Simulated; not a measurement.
# In2Si2O7 (C2/m): the host for defect calculations, part 2 of 3

Before any defect goes in: In2Si2O7 (C2/m) at rest, and how it screens a charge.

Plane-wave PAW DFT, PBEsol; relaxation of the host's cell and atoms; PAW set soft_1 (the session's first sound run).

So far: Starting point; Host cell relaxation.

**3. Dielectric tensors of the host**

The response to a uniform electric field gives the electronic dielectric tensor.

This step: plane-wave PAW DFPT, PBEsol; dielectric tensors, Born charges and zone-centre modes of the host; PAW set soft_1.

Input file eps/input.yaml:

```yaml
crystal:
  lattice:
    - [3.3162280055, -4.3255836672, 0.0035411664]
    - [3.3162280055, 4.3255836672, 0.0035411664]
    - [-1.0396428963, 0.0, 4.6086642328]
  atoms:
    - { symbol: In, position: [0.3075761275, 0.6924238725, 0.0] }
    - { symbol: In, position: [0.6924238725, 0.3075761275, 0.0] }
    - { symbol: Si, position: [0.2217969945, 0.2217969945, 0.4097531211] }
    - { symbol: Si, position: [0.7782030055, 0.7782030055, 0.5902468789] }
    - { symbol: O, position: [0.9209594865, 0.607397141, 0.781400561] }
    - { symbol: O, position: [0.392602859, 0.0790405135, 0.218599439] }
    - { symbol: O, position: [0.0790405135, 0.392602859, 0.218599439] }
    - { symbol: O, position: [0.607397141, 0.9209594865, 0.781400561] }
    - { symbol: O, position: [0.0, 0.0, 0.5] }
    - { symbol: O, position: [0.6078865805, 0.6078865805, 0.2824207903] }
    - { symbol: O, position: [0.3921134195, 0.3921134195, 0.7175792097] }
basis:
  ecutwfc: 420
hamiltonian:
  xc: pbesol
  pseudopotentials: { kind: paw, paw: { folder: soft_1 }, xc_functional: pbe }
kpoints:
  mp_grid: { grid: [5, 5, 5] }
scf:
  occupations: { method: fixed }
  max_iter: 100
phonons:
  method: dfpt
  dielectric: true
  rigid_motions: translations
```

The run is started by

```bash
dft run input.yaml --threads 4 --pin off --max-ram 17899MiB --backend cpu --events-out ev --progress --plain --runs-dir out
```

Numbers of over 12 decimals in the logs are rounded to 6 here.

The log of the run:

```text
[...]
Crystal: 11 atoms, lattice volume = 132.251 Å³
Basis set: ecut = 420 eV, 2579 PW (Γ), exchange–correlation on 80×80×64 points (8 copies of the dense FFT grid, shifted against one another)
Bands: 49, of which v1, the nominal top of the filled ones, is band 38 counted from 1 (37 counted from 0)
Symmetry: 4 space group operations
k-points: 63 of 125 (irreducible under 1 space group operation, time reversal used)
[...]
SCF iter   1: F=—  HF=-16230.273821 eV  |F-HF|=—  |Δ(HF+E_count)|=         —  Δρ=8.90e-2  dr2=9.70e0  ethr=3.10e-3  ⟨swp⟩=4.9  Hψ=11525  notcnv=0  defer=567
[...]
SCF iter  13: F=-16227.419889 eV  HF=-16227.419889 eV  |F-HF|=1.64e-11  |Δ(HF+E_count)|=  6.18e-11  Δρ=1.88e-7  dr2=4.29e-11  ethr=1.00e-12  ⟨swp⟩=16.2  Hψ=21552  notcnv=0
SCF 1 converged in 13 iterations: F = -16227.419889 eV  dr2 = 4.29e-11
[...]
NSCF: frozen V_eff on 10 k-points
DFPT response loops at Γ: preconditioner auto → Resta (q_TF=auto, 2.488 Å⁻¹)  ε∞=4.6 (no band partly filled); β = 1.00, the filter's whole step (`scf.mixing.beta` (0.50) is not read by the response loops at its default; [...]
── the response to a field inside a basis, on 6×6×6 k-points: an SCF that follows is theirs, and a resumed run solves both again ──
Bands: 39, of which v1, the nominal top of the filled ones, is band 38 counted from 1 (37 counted from 0)
k-points: 63 of 216
[...]
Eigensolver: Dense (63 Hₖ)
SCF iter   1: F=—  HF=-16227.180634 eV  |F-HF|=—  |Δ(HF+E_count)|=         —  Δρ=5.22e-4  dr2=9.66e-5  ethr=1.00e-1
[...]
SCF iter   5: F=-16227.180757 eV  HF=-16227.180757 eV  |F-HF|=4.37e-8  |Δ(HF+E_count)|=   1.20e-7  Δρ=6.43e-6  dr2=6.07e-8  ethr=6.06e-10
SCF 1 converged in 5 iterations: F = -16227.180757 eV  dr2 = 6.07e-8
[...]
SCF converged after 13 iterations
Free energy (F): -16227.419889 eV
[...]
Internal energy: -16227.419889 eV  (E = F + TS)
E sigma→0 (E₀):  -16227.419889 eV
Fermi energy:    6.269404 eV
[...]
--- Band table (eV; the first three rows and the last of 63) ---
[...]
[... further k-points left out ...]
--- Phonons (Γ-DFPT): 15 representative perturbations + reference, on 63 of 125 k-points (Σ response iterations 58) ---
  k mesh reduced under 1 symmetry operation, with k and −k counted as one. Each operation leaves every solved perturbation unchanged. A smaller set is not considered because the run solves the response to a homogeneous field
  ASR residual: 1.232e-4 → 0.000e0 eV/Å²; symmetrization residual: 8.598e-6 eV/Å²
  ASR residual per site (eV/Å²): 3.10e-5 3.10e-5 2.87e-5 2.87e-5 1.23e-4 1.23e-4 1.23e-4 1.23e-4 7.89e-5 8.34e-5 8.34e-5
  Γ frequencies (cm⁻¹): 0.00 0.00 0.00 106.55 132.75 133.12 170.15 173.73 183.14 201.03 202.37 256.65 298.64 333.26 351.02 352.40 379.48 429.15 435.76 444.63 458.55 466.11 498.45 506.07 548.74 655.34 814.18 851.25 884.13 905.23 916.39 930.49 1122.28
  ε∞ (high-frequency dielectric tensor):
        3.692351     0.000000     0.046697
        0.000000     3.497289     0.000000
        0.046697     0.000000     3.356501
  ε⁰ (static dielectric tensor: ions relaxed, cell fixed):
       11.039396     0.000000    -1.090739
        0.000000     8.853330     0.000000
       -1.090739     0.000000     8.639857
  ε⁰ − ε∞ (ionic part):
        7.347045     0.000000    -1.137436
        0.000000     5.356041     0.000000
       -1.137436     0.000000     5.283356
  softest optical mode at Γ: 106.55 cm⁻¹; the repairs (sum rule, projections) moved no ω² at Γ by more than (2.66 cm⁻¹)²
  Born effective charges Z* (e; rows j = field, columns β = displacement):
    site 0:
         3.61324    0.00000   -0.01239
         0.00000    3.43585    0.00000
         0.08011    0.00000    3.00979
    site 1:
         3.61324    0.00000   -0.01239
         0.00000    3.43585    0.00000
         0.08011    0.00000    3.00979
    site 2:
         3.54621    0.00000    0.01491
        -0.00000    3.31763    0.00000
        -0.15293    0.00000    3.65527
    site 3:
         3.54621    0.00000    0.01491
        -0.00000    3.31763    0.00000
        -0.15293    0.00000    3.65527
    site 4:
        -1.86161    0.07637    0.09759
         0.11730   -2.18686    0.67991
         0.14473    0.70553   -1.74390
    site 5:
        -1.86161   -0.07637    0.09759
        -0.11730   -2.18686   -0.67991
         0.14473   -0.70553   -1.74390
    site 6:
        -1.86161    0.07637    0.09759
         0.11730   -2.18686    0.67991
         0.14473    0.70553   -1.74390
    site 7:
        -1.86161   -0.07637    0.09759
        -0.11730   -2.18686   -0.67991
         0.14473   -0.70553   -1.74390
    site 8:
        -3.36195    0.00000    0.61002
         0.00000   -1.16995   -0.00000
         0.62326   -0.00000   -1.42583
    site 9:
        -1.75525   -0.00000   -0.50270
        -0.00000   -1.79479   -0.00000
        -0.52826   -0.00000   -2.46434
    site 10:
        -1.75525   -0.00000   -0.50270
[...]
Z* charge neutrality: 1.999e-2 e pre-enforcement
  solved inside a basis spanned on kpoints, on 6×6×6 k-points, its susceptibility summed on 8×8×10: ε∞ is read to err by 1.8e-2, Z* by 2.3e-2 e (field_mesh: kpoints solves on kpoints); Z* is corrected for what the basis lacks
  optical modes at Γ without the LO–TO term, one row a degenerate level:
      ω (cm⁻¹)  modes    IR ((D/Å)²/amu)
[...]
optical modes at Γ + LO–TO along q̂ = [1.0000, 0.0000, 0.0000]:
      ω (cm⁻¹)  modes    IR ((D/Å)²/amu)
[...]
optical modes at Γ + LO–TO along q̂ = [0.0000, 1.0000, 0.0000]:
      ω (cm⁻¹)  modes    IR ((D/Å)²/amu)
[...]
optical modes at Γ + LO–TO along q̂ = [0.0000, 0.0000, 1.0000]:
      ω (cm⁻¹)  modes    IR ((D/Å)²/amu)
[...]
466.11      1             5.2004
        498.51      1            25.2528
        506.07      1             0.0000
        548.74      1             4.7236
        655.34      1             0.0000
        819.74      1             7.7900
        851.25      1            44.2672
        905.23      1             0.0000
        916.39      1             0.0000
        930.49      1             0.0000
       1008.21      1            55.0500
       1134.83      1            30.0661
```

The job ended after 5.3 min (4 threads of Arm Neoverse V1, shared host; peak memory 2 GiB; 21 min of CPU time).

Electronic dielectric tensor:

```
3.69 0.00 0.05
0.00 3.50 0.00
0.05 0.00 3.36
```

Static dielectric tensor:

```
11.04  0.00 -1.09
 0.00  8.85  0.00
-1.09  0.00  8.64
```

The principal values of the electronic dielectric tensor are 3.35, 3.50 and 3.70. The principal values of the static dielectric tensor are 8.22, 8.85 and 11.46.

**4. Defect free supercell relaxed in its symmetry**

This cell, the one that will hold the defects, is built from the relaxed host. Its coarser k-points can move the atoms a little, so it is relaxed from the symmetric sites, as the reference for the test of stability.

This step: plane-wave PAW DFT, PBEsol; relaxation of the defect-free supercell in its symmetry; PAW set soft_1.

System of this step: In2Si2O7 (C2/m). The cell holds 44 atoms: 8 In, 8 Si and 28 O. Its edges and angles: a = 9.857 Å, b = 7.252 Å, c = 10.901 Å, α = 62.0°, β = 50.8°, γ = 77.5°.

Input file pristine.symmetric/input.yaml:

```yaml
crystal:
  lattice:
    - [-1.0396428963, 8.6511673344, 4.6086642328]
    - [5.5928131146, 0.0, 4.6157465657]
    - [6.632456011, 8.6511673344, 0.0070823329]
  atoms:
    - { symbol: In, position: [0.3462119362, 0.6537880638, 0.3462119362] }
    - { symbol: In, position: [0.3462119362, 0.6537880638, 0.8462119362] }
    - { symbol: In, position: [0.8462119362, 0.1537880638, 0.3462119362] }
    - { symbol: In, position: [0.8462119362, 0.1537880638, 0.8462119362] }
    - { symbol: In, position: [0.1537880638, 0.8462119362, 0.1537880638] }
    - { symbol: In, position: [0.1537880638, 0.8462119362, 0.6537880638] }
    - { symbol: In, position: [0.6537880638, 0.3462119362, 0.1537880638] }
    - { symbol: In, position: [0.6537880638, 0.3462119362, 0.6537880638] }
    - { symbol: Si, position: [0.0939780633, 0.3157750578, 0.4060219367] }
    - { symbol: Si, position: [0.0939780633, 0.3157750578, 0.9060219367] }
    - { symbol: Si, position: [0.5939780633, 0.8157750578, 0.4060219367] }
    - { symbol: Si, position: [0.5939780633, 0.8157750578, 0.9060219367] }
    - { symbol: Si, position: [0.4060219367, 0.1842249422, 0.0939780633] }
    - { symbol: Si, position: [0.4060219367, 0.1842249422, 0.5939780633] }
    - { symbol: Si, position: [0.9060219367, 0.6842249422, 0.0939780633] }
    - { symbol: Si, position: [0.9060219367, 0.6842249422, 0.5939780633] }
    - { symbol: O, position: [0.4302205372, 0.3511800238, 0.41299829] }
    - { symbol: O, position: [0.4302205372, 0.3511800238, 0.91299829] }
    - { symbol: O, position: [0.9302205372, 0.8511800238, 0.41299829] }
    - { symbol: O, position: [0.9302205372, 0.8511800238, 0.91299829] }
    - { symbol: O, position: [0.41299829, 0.805601149, 0.4302205372] }
    - { symbol: O, position: [0.41299829, 0.805601149, 0.9302205372] }
    - { symbol: O, position: [0.91299829, 0.305601149, 0.4302205372] }
    - { symbol: O, position: [0.91299829, 0.305601149, 0.9302205372] }
    - { symbol: O, position: [0.0697794628, 0.1488199762, 0.08700171] }
    - { symbol: O, position: [0.0697794628, 0.1488199762, 0.58700171] }
    - { symbol: O, position: [0.5697794628, 0.6488199762, 0.08700171] }
    - { symbol: O, position: [0.5697794628, 0.6488199762, 0.58700171] }
    - { symbol: O, position: [0.08700171, 0.694398851, 0.0697794628] }
    - { symbol: O, position: [0.08700171, 0.694398851, 0.5697794628] }
    - { symbol: O, position: [0.58700171, 0.194398851, 0.0697794628] }
    - { symbol: O, position: [0.58700171, 0.194398851, 0.5697794628] }
    - { symbol: O, position: [0.25, 0.25, 0.25] }
    - { symbol: O, position: [0.25, 0.25, 0.75] }
    - { symbol: O, position: [0.75, 0.75, 0.25] }
    - { symbol: O, position: [0.75, 0.75, 0.75] }
    - { symbol: O, position: [0.3372671049, 0.9451536854, 0.1627328951] }
    - { symbol: O, position: [0.3372671049, 0.9451536854, 0.6627328951] }
    - { symbol: O, position: [0.8372671049, 0.4451536854, 0.1627328951] }
    - { symbol: O, position: [0.8372671049, 0.4451536854, 0.6627328951] }
    - { symbol: O, position: [0.1627328951, 0.5548463146, 0.3372671049] }
    - { symbol: O, position: [0.1627328951, 0.5548463146, 0.8372671049] }
    - { symbol: O, position: [0.6627328951, 0.0548463146, 0.3372671049] }
    - { symbol: O, position: [0.6627328951, 0.0548463146, 0.8372671049] }
basis:
  ecutwfc: 420
  xc_grid: 2
hamiltonian:
  xc: pbesol
  pseudopotentials: { kind: paw, paw: { folder: soft_1 }, xc_functional: pbe }
kpoints:
  mp_grid: { grid: [1, 1, 1] }
scf:
  occupations: { method: fermi_dirac, width: 0.01 }
  max_iter: 100
  lower_state_search: "off"
output:
  forces: true
relax:
  f_tol: 0.015
  max_steps: 60
  escape_saddle: false
checkpoint:
  write: "../pristine.symmetric.run"
  compress: false
  write_wavefunctions: false
  write_every: 100000
```

The log of the run:

```text
[...]
Crystal: 44 atoms, lattice volume = 529.004 Å³
Basis set: ecut = 420 eV, 10349 PW (Γ), exchange–correlation on 144×100×150 points (8 copies of the dense FFT grid, shifted against one another)
Bands: 196, of which v1, the nominal top of the filled ones, is band 152 counted from 1 (151 counted from 0)
Symmetry: 16 space group operations
[...]
k-points: 1
[...]
SCF iter   1: F=—  HF=-64920.829728 eV  |F-HF|=—  |Δ(HF+E_count)|=         —  Δρ=8.92e-2  dr2=3.90e1  ethr=3.10e-3  ⟨swp⟩=5.0  Hψ=790  notcnv=0  defer=24
[...]
SCF iter   8: F=-64909.378137 eV  HF=-64909.378136 eV  |F-HF|=5.47e-7  |Δ(HF+E_count)|=   4.19e-6  Δρ=1.53e-5  dr2=8.08e-7  ethr=1.85e-9  ⟨swp⟩=5.0  Hψ=668  notcnv=0
SCF 1 converged in 8 iterations: F = -64909.378137 eV  dr2 = 8.08e-7
[...]
relax step   1: F+E_penalty+E_count = -64909.37813689 eV  Δ(F+E_penalty+E_count) = +0.000e0 eV  max|allowed force component| = 1.023e-1 eV/Å  Δτ_max = 0.0000 Å  (8 SCF iters, dr2 threshold 5.63e-6 eV, accepted)
[...]
relax step   2: F+E_penalty+E_count = -64909.38259606 eV  Δ(F+E_penalty+E_count) = -4.459e-3 eV  max|allowed force component| = 3.475e-2 eV/Å  Δτ_max = 0.0108 Å  (6 SCF iters, dr2 threshold 6.54e-7 eV, accepted)
SCF iter   1: F=—  HF=-64909.383359 eV  |F-HF|=—  |Δ(HF+E_count)|=         —  Δρ=2.89e-4  dr2=2.74e-4  ethr=4.29e-7  ⟨swp⟩=5.0  Hψ=461  notcnv=0  defer=36
[...]
SCF iter   5: F=-64909.383377 eV  HF=-64909.383377 eV  |F-HF|=1.11e-8  |Δ(HF+E_count)|=   2.12e-7  Δρ=2.99e-6  dr2=4.64e-8  ethr=3.29e-11  ⟨swp⟩=3.0  Hψ=784  notcnv=0
SCF 3 converged in 5 iterations: F = -64909.383377 eV  dr2 = 4.64e-8
relax step   3: F+E_penalty+E_count = -64909.38337692 eV  Δ(F+E_penalty+E_count) = -7.809e-4 eV  max|allowed force component| = 8.898e-3 eV/Å  Δτ_max = 0.0015 Å  (5 SCF iters, accepted)
SCF converged after 5 iterations
Free energy (F): -64909.383377 eV
[...]
Internal energy: -64909.383377 eV  (E = F + TS)
E sigma→0 (E₀):  -64909.383377 eV
Fermi energy:    7.709557 eV
[...]
--- Forces (eV/Å), atoms counted from 1 ---
  atom   1  In     0.00000000     0.00703358    -0.00000000
  atom   2  In     0.00000000     0.00703358    -0.00000000
  atom   3  In     0.00000000     0.00703358    -0.00000000
  atom   4  In     0.00000000     0.00703358    -0.00000000
  atom   5  In    -0.00000000    -0.00703358     0.00000000
  atom   6  In    -0.00000000    -0.00703358     0.00000000
  atom   7  In    -0.00000000    -0.00703358     0.00000000
  atom   8  In    -0.00000000    -0.00703358     0.00000000
  atom   9  Si     0.00889782    -0.00000000     0.00509474
  atom  10  Si     0.00889782    -0.00000000     0.00509474
  atom  11  Si     0.00889782    -0.00000000     0.00509474
  atom  12  Si     0.00889782    -0.00000000     0.00509474
  atom  13  Si    -0.00889782     0.00000000    -0.00509474
  atom  14  Si    -0.00889782     0.00000000    -0.00509474
  atom  15  Si    -0.00889782     0.00000000    -0.00509474
  atom  16  Si    -0.00889782     0.00000000    -0.00509474
  atom  17  O      0.00844956     0.00380406    -0.00183299
  atom  18  O      0.00844956     0.00380406    -0.00183299
  atom  19  O      0.00844956     0.00380406    -0.00183299
  atom  20  O      0.00844956     0.00380406    -0.00183299
  atom  21  O     -0.00844956     0.00380406     0.00183299
  atom  22  O     -0.00844956     0.00380406     0.00183299
  atom  23  O     -0.00844956     0.00380406     0.00183299
  atom  24  O     -0.00844956     0.00380406     0.00183299
  atom  25  O     -0.00844956    -0.00380406     0.00183299
  atom  26  O     -0.00844956    -0.00380406     0.00183299
  atom  27  O     -0.00844956    -0.00380406     0.00183299
  atom  28  O     -0.00844956    -0.00380406     0.00183299
  atom  29  O      0.00844956    -0.00380406    -0.00183299
  atom  30  O      0.00844956    -0.00380406    -0.00183299
  atom  31  O      0.00844956    -0.00380406    -0.00183299
  atom  32  O      0.00844956    -0.00380406    -0.00183299
  atom  33  O      0.00000000     0.00000000    -0.00000000
  atom  34  O      0.00000000    -0.00000000    -0.00000000
  atom  35  O      0.00000000     0.00000000    -0.00000000
  atom  36  O     -0.00000000     0.00000000    -0.00000000
  atom  37  O     -0.00006341     0.00000000     0.00082560
  atom  38  O     -0.00006341     0.00000000     0.00082560
  atom  39  O     -0.00006341     0.00000000     0.00082560
  atom  40  O     -0.00006341     0.00000000     0.00082560
  atom  41  O      0.00006341    -0.00000000    -0.00082560
  atom  42  O      0.00006341    -0.00000000    -0.00082560
  atom  43  O      0.00006341    -0.00000000    -0.00082560
  atom  44  O      0.00006341    -0.00000000    -0.00082560
  max |Σ_I F_I| component: 6.93e-18 eV/Å
--- Relaxed structure (3 steps of the walk, 3 accepted, 0 SCFs on fresh bases) ---
  F+E_penalty+E_count = -64909.38337692 eV   max|allowed force component| = 8.898e-3 eV/Å
  atoms:
    - { symbol: In, position: [0.346074, 0.653926, 0.346074] }
    - { symbol: In, position: [0.346074, 0.653926, 0.846074] }
    - { symbol: In, position: [0.846074, 0.153926, 0.346074] }
    - { symbol: In, position: [0.846074, 0.153926, 0.846074] }
    - { symbol: In, position: [0.153926, 0.846074, 0.153926] }
    - { symbol: In, position: [0.153926, 0.846074, 0.653926] }
    - { symbol: In, position: [0.653926, 0.346074, 0.153926] }
    - { symbol: In, position: [0.653926, 0.346074, 0.653926] }
    - { symbol: Si, position: [0.093775, 0.315333, 0.406225] }
    - { symbol: Si, position: [0.093775, 0.315333, 0.906225] }
    - { symbol: Si, position: [0.593775, 0.815333, 0.406225] }
    - { symbol: Si, position: [0.593775, 0.815333, 0.906225] }
    - { symbol: Si, position: [0.406225, 0.184667, 0.093775] }
    - { symbol: Si, position: [0.406225, 0.184667, 0.593775] }
    - { symbol: Si, position: [0.906225, 0.684667, 0.093775] }
    - { symbol: Si, position: [0.906225, 0.684667, 0.593775] }
    - { symbol: O, position: [0.430343, 0.351864, 0.413060] }
    - { symbol: O, position: [0.430343, 0.351864, 0.913060] }
    - { symbol: O, position: [0.930343, 0.851864, 0.413060] }
    - { symbol: O, position: [0.930343, 0.851864, 0.913060] }
    - { symbol: O, position: [0.413060, 0.804734, 0.430343] }
    - { symbol: O, position: [0.413060, 0.804734, 0.930343] }
    - { symbol: O, position: [0.913060, 0.304734, 0.430343] }
    - { symbol: O, position: [0.913060, 0.304734, 0.930343] }
    - { symbol: O, position: [0.069657, 0.148136, 0.086940] }
    - { symbol: O, position: [0.069657, 0.148136, 0.586940] }
    - { symbol: O, position: [0.569657, 0.648136, 0.086940] }
    - { symbol: O, position: [0.569657, 0.648136, 0.586940] }
    - { symbol: O, position: [0.086940, 0.695266, 0.069657] }
    - { symbol: O, position: [0.086940, 0.695266, 0.569657] }
    - { symbol: O, position: [0.586940, 0.195266, 0.069657] }
    - { symbol: O, position: [0.586940, 0.195266, 0.569657] }
    - { symbol: O, position: [0.250000, 0.25, 0.250000] }
    - { symbol: O, position: [0.250000, 0.25, 0.750000] }
    - { symbol: O, position: [0.750000, 0.750000, 0.25] }
    - { symbol: O, position: [0.750000, 0.750000, 0.75] }
    - { symbol: O, position: [0.338524, 0.945659, 0.161476] }
    - { symbol: O, position: [0.338524, 0.945659, 0.661476] }
    - { symbol: O, position: [0.838524, 0.445659, 0.161476] }
    - { symbol: O, position: [0.838524, 0.445659, 0.661476] }
    - { symbol: O, position: [0.161476, 0.554341, 0.338524] }
    - { symbol: O, position: [0.161476, 0.554341, 0.838524] }
    - { symbol: O, position: [0.661476, 0.054341, 0.338524] }
    - { symbol: O, position: [0.661476, 0.054341, 0.838524] }
```

Wall time 6.5 s (4 threads); peak memory 0.69 GiB.

The steps of the relaxation:

```csv
step,energy less that of the first step (eV),largest force component (eV/Å)
1,0.0000,0.1023
2,-0.0045,0.0348
3,-0.0052,0.0089
```

The run keeps the 16 symmetry operations that it works with, so distortions that break them were not tested.

The atoms that moved most (Å):

```csv
atom,dx,dy,dz,length
O43,0.007,0.000,-0.008,0.011
O42,0.007,0.000,-0.008,0.011
O38,-0.007,0.000,0.008,0.011
O40,-0.007,0.000,0.008,0.011
O37,-0.007,0.000,0.008,0.011
O41,0.007,0.000,-0.008,0.011
O44,0.007,0.000,-0.008,0.011
O39,-0.007,0.000,0.008,0.011
```

From the first step to the last the energy fell by 0.005 eV, and the largest move was 0.011 Å (O43 and 7 other atoms alike).

(Part 2 of 3 ends here.)

[Logs are printed without paths, hosts, clocks, repeated set-up lines and the standing remarks that a program may print on its own settings, such as how far it seeks lower states.]

[Hosts, paths, dates, database ids (printed as entryN), source tags and the programs' standing remarks are cut or masked in the printed files.]

[Runs of the host that timed out are not shown.]

[For some hosts the program warned that the k-mesh of the response run may be too coarse for force constants and the static dielectric constant; such warnings are not always shown.]
